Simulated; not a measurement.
In doubt: masses and optical values from hybrid runs of this build are listed as unsure, which bears on the screening that GW takes from such a start.

Rows from a G0W0 calculation on YF3 (Pnma) (G0W0 on HSE06, plane waves, PAW; 2×2×4 mesh, 798 empty bands, screening to 150 eV), in eV. Spin-orbit coupling is left out.

| row | Σx | Σc | Vxc | Z |
| --- | --- | --- | --- | --- |
| A | -32.38 | 5.24 | -26.22 | 0.82 |
| B | -32.35 | 5.08 | -26.37 | 0.82 |
| C | -32.37 | 5.06 | -26.44 | 0.82 |
| D | -10.12 | -4.08 | -15.65 | 0.88 |
| E | -9.16 | -4.16 | -14.71 | 0.88 |
| F | -7.68 | -3.84 | -12.56 | 0.89 |

Which rows are filled states and which are empty ones, and how can one tell?

Filled: A, B and C. Empty: D, E and F. The sign of Σc tells: for a filled state bare exchange, which holds its interaction with itself, lies below Vxc (Σx − Vxc is -5.9 eV or lower here) and screening gives part back as a positive Σc. For an empty state Σx lies above Vxc (+4.9 eV or more) and the Coulomb hole leaves Σc negative.

Measured cost: 1.9 min on 1 × NVIDIA H100 80GB HBM3 (shared by up to 3 runs) with 3 threads of AMD EPYC 7R13 (Zen 3), shared host (G0W0, HSE06, YF3, 16 atoms, k-mesh 2×2×4, cutoff 420 eV, 798 empty bands, screening cutoff 150 eV, contour deformation).

[Runs of the session that timed out or met a known fault of the program may be left out.]

[Cells called generated may have been cut or substituted from an entry of the Crystallography Open Database or the Materials Project.]

[Hosts, paths, dates, database ids (printed as entryN), source tags and the programs' standing remarks are cut or masked in the printed files.]
